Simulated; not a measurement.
# V_Na (0) in a 56-atom cell of Na2MoO4 (Fd-3m)

Wanted: the geometry of V_Na at charge 0 in Na2MoO4 (Fd-3m), and the states that it brings. We take a cell of 56 host atoms with 1 Na taken out.

Main program and level: unnamed code; plane-wave PAW DFT, PBEsol; relaxation and single points of a defect supercell.

## (1) Starting point

The cell holds 55 atoms: 15 Na, 8 Mo and 32 O. Its edges and angles: a = 9.086 Å, b = 9.086 Å, c = 9.086 Å, α = 90.0°, β = 90.0°, γ = 90.0°. It derives from Na2MoO4 (space group Fd-3m). Nearest the centre at fractional (0.375, 0.625, 0.875): O24 at 2.39 Å, O33 at 2.39 Å, O43 at 2.39 Å, O53 at 2.39 Å, O49 at 2.39 Å, O29 at 2.39 Å, Na7 at 3.21 Å, Na4 at 3.21 Å.

Known beforehand: the electronic dielectric constant, 2.94, and the static one, 6.43, from a response run on this crystal (DFPT, PBEsol) at that run's own cell.

The cell's shortest repeat is 9.1 Å.

The total moment is held at 1 μB.

## (2) Relaxing the atoms, PBEsol

Random displacements of about 0.05 Å break the site symmetry at the start, so that the relaxation can reach a distorted minimum if there is one. Forces are taken at one point at (¼, ¼, ¼). The electron count is odd, so at least one spin is unpaired; this run locks the moment at 1 μB.

Input file q0_M1.relax/input.yaml:

```yaml
crystal:
  lattice:
    - [9.08573038, 0.0, 0.0]
    - [0.0, 9.08573038, 0.0]
    - [0.0, 0.0, 9.08573038]
  atoms:
    - { symbol: Na, position: [0.125, 0.125, 0.125] }
    - { symbol: Na, position: [0.125, 0.625, 0.625] }
    - { symbol: Na, position: [0.625, 0.125, 0.625] }
    - { symbol: Na, position: [0.625, 0.625, 0.125] }
    - { symbol: Na, position: [0.125, 0.375, 0.375] }
    - { symbol: Na, position: [0.125, 0.875, 0.875] }
    - { symbol: Na, position: [0.625, 0.375, 0.875] }
    - { symbol: Na, position: [0.625, 0.875, 0.375] }
    - { symbol: Na, position: [0.375, 0.375, 0.125] }
    - { symbol: Na, position: [0.375, 0.875, 0.625] }
    - { symbol: Na, position: [0.875, 0.375, 0.625] }
    - { symbol: Na, position: [0.875, 0.875, 0.125] }
    - { symbol: Na, position: [0.375, 0.125, 0.375] }
    - { symbol: Na, position: [0.375, 0.625, 0.875] }
    - { symbol: Na, position: [0.875, 0.125, 0.875] }
    - { symbol: Na, position: [0.875, 0.625, 0.375] }
    - { symbol: Mo, position: [0.0, 0.0, 0.5] }
    - { symbol: Mo, position: [0.0, 0.5, 0.0] }
    - { symbol: Mo, position: [0.5, 0.0, 0.0] }
    - { symbol: Mo, position: [0.5, 0.5, 0.5] }
    - { symbol: Mo, position: [0.25, 0.25, 0.75] }
    - { symbol: Mo, position: [0.25, 0.75, 0.25] }
    - { symbol: Mo, position: [0.75, 0.25, 0.25] }
    - { symbol: Mo, position: [0.75, 0.75, 0.75] }
    - { symbol: O, position: [0.36275759, 0.36275759, 0.86275759] }
    - { symbol: O, position: [0.36275759, 0.86275759, 0.36275759] }
    - { symbol: O, position: [0.86275759, 0.36275759, 0.36275759] }
    - { symbol: O, position: [0.86275759, 0.86275759, 0.86275759] }
    - { symbol: O, position: [0.38724241, 0.11275759, 0.11275759] }
    - { symbol: O, position: [0.38724241, 0.61275759, 0.61275759] }
    - { symbol: O, position: [0.88724241, 0.11275759, 0.61275759] }
    - { symbol: O, position: [0.88724241, 0.61275759, 0.11275759] }
    - { symbol: O, position: [0.11275759, 0.11275759, 0.38724241] }
    - { symbol: O, position: [0.11275759, 0.61275759, 0.88724241] }
    - { symbol: O, position: [0.61275759, 0.11275759, 0.88724241] }
    - { symbol: O, position: [0.61275759, 0.61275759, 0.38724241] }
    - { symbol: O, position: [0.11275759, 0.38724241, 0.11275759] }
    - { symbol: O, position: [0.11275759, 0.88724241, 0.61275759] }
    - { symbol: O, position: [0.61275759, 0.38724241, 0.61275759] }
    - { symbol: O, position: [0.61275759, 0.88724241, 0.11275759] }
    - { symbol: O, position: [0.13724241, 0.13724241, 0.86275759] }
    - { symbol: O, position: [0.13724241, 0.63724241, 0.36275759] }
    - { symbol: O, position: [0.63724241, 0.13724241, 0.36275759] }
    - { symbol: O, position: [0.63724241, 0.63724241, 0.86275759] }
    - { symbol: O, position: [0.13724241, 0.36275759, 0.63724241] }
    - { symbol: O, position: [0.13724241, 0.86275759, 0.13724241] }
    - { symbol: O, position: [0.63724241, 0.36275759, 0.13724241] }
    - { symbol: O, position: [0.63724241, 0.86275759, 0.63724241] }
    - { symbol: O, position: [0.38724241, 0.38724241, 0.38724241] }
    - { symbol: O, position: [0.38724241, 0.88724241, 0.88724241] }
    - { symbol: O, position: [0.88724241, 0.38724241, 0.88724241] }
    - { symbol: O, position: [0.88724241, 0.88724241, 0.38724241] }
    - { symbol: O, position: [0.36275759, 0.13724241, 0.63724241] }
    - { symbol: O, position: [0.36275759, 0.63724241, 0.13724241] }
    - { symbol: O, position: [0.86275759, 0.13724241, 0.13724241] }
    - { symbol: O, position: [0.86275759, 0.63724241, 0.63724241] }
  supercell: [1, 1, 1]
  defects: [{ vacancy: 13 }]
basis:
  ecutwfc: 420
  xc_grid: 2
hamiltonian:
  xc: pbesol
kpoints:
  mp_grid: { grid: [1, 1, 1], shift: [0.25, 0.25, 0.25] }
magnetization:
  spin_polarized: true
  initial_magnetization: 1
  spin_locking: { lock_magnetization: hard }
scf:
  occupations: { method: fixed }
  max_iter: 100
output:
  forces: true
  charged_corrections: { epsilon: 2.94, static_epsilon: 6.43 }
relax:
  f_tol: 0.02
  max_steps: 80
  random_displacement: { amplitude: 0.05, seed: 5385 }
checkpoint:
  write: "../q0_M1.relax.run"
  compress: false
  write_wavefunctions: true
  write_every: 100000
```

The run is started by

```console
> dft run input.yaml --threads 4 --pin off --max-ram 7536MiB --backend cpu --events-out ev --progress --plain --runs-dir out
```

Numbers of over 12 decimals in the logs are rounded to 6 here.

Log:

```text
[... repeated set-up lines and file paths are left out, and long positions are rounded to six places ...]
Engine: dft, aarch64-unknown-linux-gnu
Pseudopotentials: kind: paw
Pseudopotential: Na, paw, valence charge 9, recommended cutoff 420 eV (normal), Na.paw
Pseudopotential: Mo, paw, valence charge 14, recommended cutoff 420 eV (normal), Mo.paw
Pseudopotential: O, paw, valence charge 6, recommended cutoff 420 eV (normal), O.paw
Functional definition: PBEsol
  exchange = pbesol_x
  correlation = pbesol_c
Crystal: 55 atoms, lattice volume = 750.032 Å³
Basis set: ecut = 420 eV, 14771 PW (Γ), exchange–correlation on 128×128×128 points (8 copies of the dense FFT grid, shifted against one another)
Bands: 275, of which v1, the nominal top of the filled ones, is band 220 counted from 1 (219 counted from 0)
Symmetry: 1 space group operations
k-points: 1
Non-local potential: Na, projectors of the file, l = 0: 3, l = 1: 2, l = 2: 1
Non-local potential: Mo, projectors of the file, l = 0: 3, l = 1: 2, l = 2: 2, l = 3: 1
Non-local potential: O, projectors of the file, l = 0: 2, l = 1: 2, l = 2: 1
PAW form: soft (Blöchl's): semilocal exchange-correlation on the pseudo side does not see the compensation charge
PAW frozen core: Na, regenerated for the run's functional, and the local potential with it (the file was generated under x = pbe(κ = 0.804, μ = 0.219515), c = pbe(β = 0.066725))
PAW frozen core: Mo, regenerated for the run's functional, and the local potential with it (the file was generated under x = pbe(κ = 0.804, μ = 0.219515), c = pbe(β = 0.066725))
PAW frozen core: O, regenerated for the run's functional, and the local potential with it (the file was generated under x = pbe(κ = 0.804, μ = 0.219515), c = pbe(β = 0.066725))
PAW one-centre angular grid: Na, 110 points (default); XC on 64 Gauss nodes
PAW one-centre angular grid: Mo, 590 points (default); XC on 64 Gauss nodes
PAW one-centre angular grid: O, 110 points (default); XC on 64 Gauss nodes
Initial density: superposition of atomic densities (chi_scale 0.1, normalization cell, long waves kept (reshape's long-wave potential 0.39 eV rms))
Starting moments: Σ|m| = 1 μB on 55 of 55 sites
Initial wavefunctions: pseudopotential atomic-orbital guess
Functional: x = pbesol(κ = 0.804, μ = 0.123457), c = pbesol(β = 0.046)
SCF iter   1: F=—  HF=-79339.527004 eV  |F-HF|=—  |Δ(HF+E_count)|=         —  Δρ=5.91e-2 (↑5.60e-2 ↓5.91e-2)  dr2=1.77e2  dr2_m=4.76e-1  M=1.000 μB ∫|m|=1.074 μB  β_m=0.30  ethr=3.10e-3  ⟨swp⟩=5.0  Hψ=1508  notcnv=0  defer=102
preconditioner: auto → Resta (q_TF=auto, 2.495 Å⁻¹)  ε∞=3.9  [insulator: Δε(μ)=0.257 eV  Ē_g=12.684 eV  n_scr=202 (ndim 8)  ℏωp=21.7 eV  f_vac=0.009  ε∞_Penn≈3.9]
spin=Collinear: Resta preconditioning applied to the charge; magnetization (m = ρ↑ − ρ↓) channel mixes plain (no charge-response kernel on spin).
SCF iter   2: F=—  HF=-79305.827568 eV  |F-HF|=—  |Δ(HF+E_count)|=    3.37e1  Δρ=3.25e-2 (↑2.90e-2 ↓3.25e-2)  dr2=4.17e1  dr2_m=2.16e-1  M=1.000 μB ∫|m|=1.094 μB  β_m=0.39  ethr=3.10e-3  ⟨swp⟩=3.0  Hψ=1002  notcnv=0  defer=98
SCF iter   3: F=—  HF=-79296.735795 eV  |F-HF|=—  |Δ(HF+E_count)|=    9.09e0  Δρ=2.72e-2 (↑1.63e-2 ↓2.72e-2)  dr2=1.61e1  dr2_m=4.72e-1  M=1.000 μB ∫|m|=1.160 μB  β_m=0.40  ethr=3.10e-3  ⟨swp⟩=3.0  Hψ=1411  notcnv=0  defer=100
SCF iter   4: F=—  HF=-79294.602929 eV  |F-HF|=—  |Δ(HF+E_count)|=    2.13e0  Δρ=1.64e-2 (↑9.89e-3 ↓1.64e-2)  dr2=5.58e0  dr2_m=2.16e-1  M=1.000 μB ∫|m|=1.186 μB  β_m=0.43  ethr=3.10e-3  ⟨swp⟩=3.0  Hψ=1317  notcnv=0  defer=100
SCF iter   5: F=—  HF=-79293.746639 eV  |F-HF|=—  |Δ(HF+E_count)|=   8.56e-1  Δρ=1.80e-2 (↑7.21e-3 ↓1.80e-2)  dr2=5.84e0  dr2_m=3.25e-1  M=1.000 μB ∫|m|=1.224 μB  β_m=0.37  ethr=1.27e-3  ⟨swp⟩=3.0  Hψ=685  notcnv=0  defer=106
SCF iter   6: F=—  HF=-79293.284797 eV  |F-HF|=—  |Δ(HF+E_count)|=   4.62e-1  Δρ=8.41e-3 (↑3.35e-3 ↓8.41e-3)  dr2=9.72e-1  dr2_m=1.03e-1  M=1.000 μB ∫|m|=1.220 μB  β_m=0.43  ethr=1.27e-3  ⟨swp⟩=1.5  Hψ=594  notcnv=0  defer=103
SCF iter   7: F=—  HF=-79293.251468 eV  |F-HF|=—  |Δ(HF+E_count)|=   3.33e-2  Δρ=1.20e-2 (↑2.54e-3 ↓1.20e-2)  dr2=1.91e0  dr2_m=2.10e-1  M=1.000 μB ∫|m|=1.251 μB  β_m=0.36  ethr=2.21e-4  ⟨swp⟩=3.5  Hψ=670  notcnv=0  defer=107
SCF iter   8: F=—  HF=-79293.185448 eV  |F-HF|=—  |Δ(HF+E_count)|=   6.60e-2  Δρ=9.34e-3 (↑1.75e-3 ↓9.34e-3)  dr2=1.01e0  dr2_m=1.24e-1  M=1.000 μB ∫|m|=1.234 μB  β_m=0.31  ethr=2.21e-4  ⟨swp⟩=4.5  Hψ=689  notcnv=0  defer=107
SCF iter   9: F=—  HF=-79293.154446 eV  |F-HF|=—  |Δ(HF+E_count)|=   3.10e-2  Δρ=6.38e-3 (↑1.18e-3 ↓6.38e-3)  dr2=4.84e-1  dr2_m=6.76e-2  M=1.000 μB ∫|m|=1.240 μB  β_m=0.26  ethr=2.21e-4  ⟨swp⟩=2.0  Hψ=605  notcnv=0  defer=104
SCF iter  10: F=—  HF=-79293.143309 eV  |F-HF|=—  |Δ(HF+E_count)|=   1.11e-2  Δρ=2.81e-3 (↑8.97e-4 ↓2.81e-3)  dr2=7.21e-2  dr2_m=1.57e-2  M=1.000 μB ∫|m|=1.229 μB  β_m=0.39  ethr=1.10e-4  ⟨swp⟩=1.5  Hψ=457  notcnv=0  defer=102
SCF iter  11: F=—  HF=-79293.147407 eV  |F-HF|=—  |Δ(HF+E_count)|=   4.10e-3  Δρ=4.65e-3 (↑7.37e-4 ↓4.65e-3)  dr2=1.94e-1  dr2_m=3.59e-2  M=1.000 μB ∫|m|=1.227 μB  β_m=0.36  ethr=1.64e-5  ⟨swp⟩=3.5  Hψ=631  notcnv=0  defer=107  recentre
SCF iter  12: F=—  HF=-79293.146215 eV  |F-HF|=—  |Δ(HF+E_count)|=   1.19e-3  Δρ=1.74e-3 (↑4.98e-4 ↓1.74e-3)  dr2=3.40e-2  dr2_m=5.22e-3  M=1.000 μB ∫|m|=1.233 μB  β_m=0.35  ethr=1.64e-5  ⟨swp⟩=2.5  Hψ=583  notcnv=0  defer=107
SCF iter  13: F=—  HF=-79293.146307 eV  |F-HF|=—  |Δ(HF+E_count)|=   9.17e-5  Δρ=7.31e-4 (↑2.44e-4 ↓7.31e-4)  dr2=4.25e-3  dr2_m=1.01e-3  M=1.000 μB ∫|m|=1.230 μB  β_m=0.36  ethr=7.76e-6  ⟨swp⟩=2.5  Hψ=559  notcnv=0  defer=107
SCF iter  14: F=—  HF=-79293.148271 eV  |F-HF|=—  |Δ(HF+E_count)|=   1.96e-3  Δρ=5.76e-4 (↑1.91e-4 ↓5.76e-4)  dr2=3.37e-3  dr2_m=5.65e-4  M=1.000 μB ∫|m|=1.232 μB  β_m=0.42  ethr=9.68e-7  ⟨swp⟩=2.0  Hψ=654  notcnv=0  defer=107
SCF iter  15: F=—  HF=-79293.148344 eV  |F-HF|=—  |Δ(HF+E_count)|=   7.22e-5  Δρ=2.99e-4 (↑9.52e-5 ↓2.99e-4)  dr2=8.59e-4  dr2_m=1.68e-4  M=1.000 μB ∫|m|=1.231 μB  β_m=0.43  ethr=7.68e-7  ⟨swp⟩=2.0  Hψ=462  notcnv=0  defer=107
SCF iter  16: F=—  HF=-79293.148392 eV  |F-HF|=—  |Δ(HF+E_count)|=   4.83e-5  Δρ=1.29e-4 (↑5.81e-5 ↓1.29e-4)  dr2=2.26e-4  dr2_m=2.77e-5  M=1.000 μB ∫|m|=1.231 μB  β_m=0.42  ethr=1.96e-7  ⟨swp⟩=2.0  Hψ=611  notcnv=0  defer=107
SCF iter  17: F=—  HF=-79293.148411 eV  |F-HF|=—  |Δ(HF+E_count)|=   1.88e-5  Δρ=2.04e-4 (↑4.49e-5 ↓2.04e-4)  dr2=5.11e-4  dr2_m=6.19e-5  M=1.000 μB ∫|m|=1.231 μB  β_m=0.33  ethr=5.15e-8  ⟨swp⟩=2.0  Hψ=663  notcnv=0  defer=107
[...]
SCF iter  11: F=—  HF=-79294.588299 eV  |F-HF|=—  |Δ(HF+E_count)|=   5.69e-6  Δρ=4.42e-4 (↑3.33e-5 ↓4.42e-4)  dr2=1.79e-3  dr2_m=3.30e-4  M=1.000 μB ∫|m|=1.227 μB  β_m=0.19  ethr=3.20e-7  ⟨swp⟩=1.0  Hψ=461  notcnv=0  defer=89
SCF iter  12: F=—  HF=-79294.588291 eV  |F-HF|=—  |Δ(HF+E_count)|=   7.26e-6  Δρ=2.84e-4 (↑2.28e-5 ↓2.84e-4)  dr2=7.51e-4  dr2_m=1.34e-4  M=1.000 μB ∫|m|=1.230 μB  β_m=0.14  ethr=3.20e-7  ⟨swp⟩=1.0  Hψ=461  notcnv=0  defer=89
SCF iter  13: F=—  HF=-79294.588292 eV  |F-HF|=—  |Δ(HF+E_count)|=   1.01e-6  Δρ=4.72e-5 (↑1.97e-5 ↓4.72e-5)  dr2=1.85e-5  dr2_m=4.22e-6  M=1.000 μB ∫|m|=1.229 μB  β_m=0.15  ethr=1.71e-7  ⟨swp⟩=1.0  Hψ=461  notcnv=0  defer=89
SCF iter  14: F=—  HF=-79294.590056 eV  |F-HF|=—  |Δ(HF+E_count)|=   1.76e-3  Δρ=7.89e-5 (↑1.47e-5 ↓7.89e-5)  dr2=5.17e-5  dr2_m=1.10e-5  M=1.000 μB ∫|m|=1.229 μB  β_m=0.15  ethr=4.22e-9  ⟨swp⟩=1.0  Hψ=511  notcnv=0  defer=89
SCF iter  15: F=—  HF=-79294.590056 eV  |F-HF|=—  |Δ(HF+E_count)|=   1.44e-7  Δρ=2.76e-5 (↑1.09e-5 ↓2.76e-5)  dr2=5.21e-6  dr2_m=1.63e-6  M=1.000 μB ∫|m|=1.229 μB  β_m=0.19  ethr=4.22e-9  ⟨swp⟩=1.0  Hψ=461  notcnv=0  defer=89
SCF iter  16: F=—  HF=-79294.590056 eV  |F-HF|=—  |Δ(HF+E_count)|=   2.63e-7  Δρ=1.88e-5 (↑5.92e-6 ↓1.88e-5)  dr2=3.00e-6  dr2_m=6.85e-7  M=1.000 μB ∫|m|=1.229 μB  β_m=0.20  ethr=1.19e-9  ⟨swp⟩=1.0  Hψ=461  notcnv=0  defer=89
SCF iter  17: F=—  HF=-79294.590056 eV  |F-HF|=—  |Δ(HF+E_count)|=   1.07e-7  Δρ=1.21e-5 (↑3.03e-6 ↓1.21e-5)  dr2=1.29e-6  dr2_m=2.36e-7  M=1.000 μB ∫|m|=1.229 μB  β_m=0.19  ethr=6.83e-10  ⟨swp⟩=1.5  Hψ=488  notcnv=0  defer=89
SCF iter  18: F=—  HF=-79294.590056 eV  |F-HF|=—  |Δ(HF+E_count)|=   2.63e-9  Δρ=1.03e-5 (↑2.07e-6 ↓1.03e-5)  dr2=8.30e-7  dr2_m=2.00e-7  M=1.000 μB ∫|m|=1.229 μB  β_m=0.31  ethr=2.93e-10  ⟨swp⟩=1.0  Hψ=461  notcnv=0  defer=89
SCF iter  19: F=—  HF=-79294.590056 eV  |F-HF|=—  |Δ(HF+E_count)|=   1.40e-8  Δρ=6.32e-6 (↑1.12e-6 ↓6.32e-6)  dr2=3.41e-7  dr2_m=7.24e-8  M=1.000 μB ∫|m|=1.229 μB  β_m=0.31  ethr=1.89e-10  ⟨swp⟩=1.0  Hψ=461  notcnv=0  defer=89
SCF iter  20: F=—  HF=-79294.590056 eV  |F-HF|=—  |Δ(HF+E_count)|=   1.95e-8  Δρ=1.66e-5 (↑7.52e-7 ↓1.66e-5)  dr2=2.49e-6  dr2_m=4.66e-7  M=1.000 μB ∫|m|=1.229 μB  β_m=0.22  ethr=7.77e-11  ⟨swp⟩=1.0  Hψ=461  notcnv=0  defer=89  recentre
SCF iter  21: F=—  HF=-79294.590056 eV  |F-HF|=—  |Δ(HF+E_count)|=   1.84e-8  Δρ=3.58e-6 (↑5.30e-7 ↓3.58e-6)  dr2=1.25e-7  dr2_m=2.15e-8  M=1.000 μB ∫|m|=1.229 μB  β_m=0.18  ethr=7.77e-11  ⟨swp⟩=1.0  Hψ=461  notcnv=0  defer=89
iter 22 did not close the SCF: its close was put off for a magnetic moment that had not settled (scf_convergence_deferred on its scf_iter line)
SCF iter  22: F=-79294.590056 eV  HF=-79294.590056 eV  |F-HF|=3.66e-8  |Δ(HF+E_count)|=  8.88e-10  Δρ=2.24e-6 (↑3.95e-7 ↓2.24e-6)  dr2=4.64e-8  dr2_m=9.00e-9  M=1.000 μB ∫|m|=1.229 μB  β_m=0.17  ethr=2.28e-11  ⟨swp⟩=2.0  Hψ=781  notcnv=0
iter 23 did not close the SCF: its close was put off for a magnetic moment that had not settled (scf_convergence_deferred on its scf_iter line)
SCF iter  23: F=-79294.590056 eV  HF=-79294.590056 eV  |F-HF|=2.76e-10  |Δ(HF+E_count)|=  4.37e-10  Δρ=4.37e-7 (↑3.57e-7 ↓4.37e-7)  dr2=1.68e-9  dr2_m=5.63e-10  M=1.000 μB ∫|m|=1.229 μB  β_m=0.32  ethr=1.06e-11  ⟨swp⟩=1.0  Hψ=1019  notcnv=0
SCF iter  24: F=-79294.590056 eV  HF=-79294.590056 eV  |F-HF|=1.63e-9  |Δ(HF+E_count)|=  4.80e-10  Δρ=4.08e-7 (↑1.89e-7 ↓4.08e-7)  dr2=2.21e-9  dr2_m=2.49e-10  M=1.000 μB ∫|m|=1.229 μB  ethr=1.00e-12  ⟨swp⟩=1.0  Hψ=1019  notcnv=0
SCF 6 converged in 24 iterations: F = -79294.590056 eV  dr2 = 2.21e-9
relax step   6: F+E_penalty+E_count = -79294.59005588 eV  Δ(F+E_penalty+E_count) = -9.606e-4 eV  max|allowed force component| = 1.653e-2 eV/Å  Δτ_max = 0.0106 Å  (24 SCF iters, accepted)
NSCF: frozen V_eff on 1 k-points
the band table was solved once a step of the walk had ended and its energy, with any forces and stress, was formed, with the checks that follow a solve (2156 applications of the Hamiltonian). They found nothing against the state; [...]
SCF converged after 24 iterations
Stability checked in part: among states of this total moment the steps that led to this state did not find it unstable. No probe was made; neither looks for a lower state of another moment (fixed_total_moment; see scf.lower_state_search)
Magnetization: 1.0000 μB (220.0000 up, 219.0000 down)
Absolute magnetization: 1.2304 μB (∫|ρ↑−ρ↓|, with the PAW one-centre terms)
Spin contamination: 0.0015 ħ² per cell (⟨S²⟩ above its minimum at these occupations)
Per-site moments (μB) at R_I (Å): [(-7.10433926538443e-5, 0.981059), (-7.500406920763869e-5, 0.962808), (-6.46653041252837e-5, 0.981080), [... 52 left out ...]
Free energy (F): -79294.590056 eV
Harris-Foulkes:  -79294.590056 eV  (|F-HF|=1.63e-9)
Internal energy: -79294.590056 eV  (E = F + TS)
E sigma→0 (E₀):  -79294.590056 eV
Fermi energy:    3.913571 (↑ 3.852110, ↓ 3.913571) eV
--- Per-component energies (eV) ---
  E_band       = -5474.851020
  E_kinetic    = 10896.059816
  E_local      = -41727.615842  (includes V_loc(G=0)·N_el)
  E_nonlocal   = 4428.293081
  E_hartree    = 14668.922245
  E_xc         = -4349.234209
  E_vxc        = -5539.162354  (∫ρ·V_xc dr)
  E_paw        = -33813.489937  (= ΣΔE_a)
  E_vpaw       = -2870.350419  (= ΣTr[D̂ρ^β])
  E_aug_tail   = 0.079949  (compensation charges beyond the density's cutoff)
  E_ewald      = -29401.229174
  E_core_change = 3.624014  (= ΣΔE_core)
  E_smearing   = -0.000000  (= −TS)
  E_closure    = 0.000000  (closes the sum)
  Σ components = -79294.590056   (vs F -79294.590056, Δ=0.00e0)
--- Forces (eV/Å), atoms counted from 1 ---
  atom   1  Na    -0.00198511     0.00241440    -0.00019554
  atom   2  Na    -0.00310553    -0.00229212    -0.00039263
  [... 1 atom left out ...]
  atom   4  Na     0.00298909     0.00010111     0.00191539
  [... 4 atoms left out ...]
  atom   9  Na    -0.00245740     0.00425894     0.00104827
  atom  10  Na     0.00189049    -0.00256544    -0.00247964
  [... 13 atoms left out ...]
  atom  24  O      0.01032617     0.00879338     0.01351740
  [... 4 atoms left out ...]
  atom  29  O     -0.01191543     0.00977427     0.01375271
  [... 3 atoms left out ...]
  atom  33  O      0.00044094     0.00080305     0.00287134
  [... 9 atoms left out ...]
  atom  43  O     -0.00781186    -0.00738447    -0.00035040
  [... 5 atoms left out ...]
  atom  49  O     -0.00253808    -0.00052363    -0.00164921
  [... 3 atoms left out ...]
  atom  53  O     -0.00203219     0.00405272     0.00229343
  [... 2 atoms left out ...]
  max |Σ_I F_I| component: 1.97e-5 eV/Å
--- Band table (eV) ---
  k-point 0 ↑: bands = ["-56.2688", "-56.2677", "-56.2485", "-56.2471", [... 267 left out ...] "13.8960", "14.0839", "14.1270", "14.2038"]
  k-point 0 ↓: bands = ["-56.2740", "-56.2728", "-56.2567", "-56.2544", [... 267 left out ...] "13.9021", "14.0916", "14.1383", "14.2142"]
--- Relaxed structure (6 steps of the walk, 5 accepted, 0 SCFs on fresh bases) ---
  F+E_penalty+E_count = -79294.59005588 eV   max|allowed force component| = 1.653e-2 eV/Å
  atoms:
    - { symbol: Na, position: [0.125983, 0.125038, 0.124502] }
    - { symbol: Na, position: [0.135982, 0.619715, 0.635658] }
    [... 1 atom left out ...]
    - { symbol: Na, position: [0.614571, 0.630658, 0.114300] }
    [... 4 atoms left out ...]
    - { symbol: Na, position: [0.370191, 0.384771, 0.114998] }
    - { symbol: Na, position: [0.380525, 0.865244, 0.634851] }
    [... 13 atoms left out ...]
    - { symbol: O, position: [0.360958, 0.349888, 0.860711] }
    [... 4 atoms left out ...]
    - { symbol: O, position: [0.390171, 0.611251, 0.599447] }
    [... 3 atoms left out ...]
    - { symbol: O, position: [0.100068, 0.610904, 0.890286] }
    [... 9 atoms left out ...]
    - { symbol: O, position: [0.650569, 0.639586, 0.859860] }
    [... 5 atoms left out ...]
    - { symbol: O, position: [0.389527, 0.900465, 0.889046] }
    [... 3 atoms left out ...]
    - { symbol: O, position: [0.360258, 0.638908, 0.150202] }
    [... 2 atoms left out ...]
```

Run time: 4.4 min. Hardware: 4 threads of Arm Neoverse V1, shared host; peak memory 2.4 GiB; 17 min of CPU time.

Step by step:

| step | energy less that of the first step (eV) | largest force component (eV/Å) |
| --- | --- | --- |
| 1 | 0.0000 | 3.6162 |
| 2 | -1.2591 | 0.9107 |
| 3 | -1.2564 | 0.6732 |
| 4 | -1.4296 | 0.1226 |
| 5 | -1.4407 | 0.0615 |
| 6 | -1.4417 | 0.0165 |

Relaxation step 3 was tried and not accepted.

The atoms that moved most (Å, from the sites as typed, ahead of the random displacement, the mean shift of all atoms taken out):

```
atom      dx      dy      dz  length
 Na2   0.097  -0.049   0.097   0.146
 Na4  -0.097   0.050  -0.097   0.146
 Na7  -0.090   0.091  -0.050   0.137
Na10   0.048  -0.090   0.090   0.136
 Na9  -0.046   0.087  -0.091   0.134
 Na6   0.089  -0.088   0.048   0.134
 O29   0.024  -0.015  -0.121   0.124
 O43   0.119   0.020  -0.026   0.123
```

The largest force component ends at 0.0165 eV/Å, within the tolerance of 0.02 eV/Å. The energy fell by 1.44 eV, counted from the randomly displaced start.

Neighbours of the ideal centre at the end:

```csv
atom,distance (Å)
O33,2.505
O24,2.506
O53,2.507
O49,2.510
O29,2.510
O43,2.511
Na2,3.074
Na4,3.077
Na9,3.086
Na7,3.086
Na10,3.087
Na6,3.087
```

(Continued in part 2 of 2.)

[Logs are printed without paths, hosts, clocks, repeated set-up lines and the standing remarks that a program may print on its own settings, such as how far it seeks lower states.]

[Hosts, paths, dates, database ids (printed as entryN), source tags and the programs' standing remarks are cut or masked in the printed files.]

[A defect's name tells the site on which it was built; relaxed atoms can leave that site.]

[For some hosts the program warned that the k-mesh of the response run may be too coarse for force constants and the static dielectric constant; such warnings are not shown here.]
